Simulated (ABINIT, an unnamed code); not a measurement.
TlBr (Pm-3m), treated twice.

The structure is cubic, space group Pm-3m (No. 221). Conventional cell: a = 3.980 Å, b = 3.980 Å, c = 3.980 Å, α = 90.00°, β = 90.00°, γ = 90.00°. Tl has 8 Br at 3.45 Å nearest. Br has 8 Tl at 3.45 Å nearest. Farther neighbours and most contacts between anions are not listed.

```xyz
2
Lattice="3.9800 0.0000 0.0000 0.0000 3.9800 0.0000 0.0000 0.0000 3.9800" Properties=species:S:1:pos:R:3 pbc="T T T"
Tl    0.0000    0.0000    0.0000
Br    1.9900    1.9900    1.9900
```

The cell and positions come from the Crystallography Open Database and are kept as given unless a step says otherwise. Spin-orbit coupling is left out unless a run names it.

The first (ABINIT, G0W0 on PBE, norm-conserving files, 2×2×2 mesh, 51 bands, screening to 114.3 eV, Godby-Needs plasmon pole) moved the gap on the mesh from 1.86 eV to 2.33 eV.

Question: What gap does the second give (ABINIT, G0W0 on PBE, norm-conserving files, 2×2×2 mesh, 51 bands, screening to 114.3 eV, contour deformation)?

2.35 eV, that is +0.02 eV from the first. These two treatments agree here; that need not hold for other pole counts or grids.

In the G0W0 run levels were corrected at 2 k points alone, so a gap called «on the mesh» is the least over those, and an edge elsewhere would be missed.

The 2×2×2 mesh is coarse for this cell, which bears on the long-range parts of exchange and screening.

Measured cost of this study's runs, whether or not they are used above (ABINIT, PBE, TlBr, 2 atoms, cutoff 27 Ha), all on 1 thread of Arm Neoverse V2, shared host:

| run | k-mesh | bands | screening cutoff | frequencies | wall time |
| --- | --- | --- | --- | --- | --- |
| SCF | 6×6×6 | – | – | – | 19 s |
| states at fixed density | 2×2×2 | 122 | – | – | 39 s |
| screening | 2×2×2 | 51 | 4.2 Ha | plasmon pole | 4.7 s |
| G0W0 self-energy | 2×2×2 | 51 | 4.2 Ha | plasmon pole | 5.7 s |
| screening | 2×2×2 | 51 | 4.2 Ha | – | 6.2 s |
| G0W0 self-energy | 2×2×2 | 51 | 4.2 Ha | contour deformation | 4.8 s |

Each time is that of one step. Some steps read the files of earlier runs, which need not all be listed here.

[Paths, hosts, dates, memory and timing lines, banners, echoed tables and standing remarks are left out of the program output.]

[Logs are printed without paths, hosts, clocks, repeated set-up lines and the standing remarks that a program may print on its own settings, such as how far it seeks lower states.]

[Runs of the session that timed out or met a known fault of the program may be left out.]

[Hosts, paths, dates, database ids (printed as entryN), source tags and the programs' standing remarks are cut or masked in the printed files.]

[G0W0 gaps are taken among the corrected bands and points alone; a level outside them can change the order at an edge.]

[Where the unnamed code stands beside ABINIT at settings called matched, ABINIT's density can come from a denser mesh and the files from another edition; pairs whose starting gaps differed by over 0.03 eV were left out, so agreement reads better than it is.]
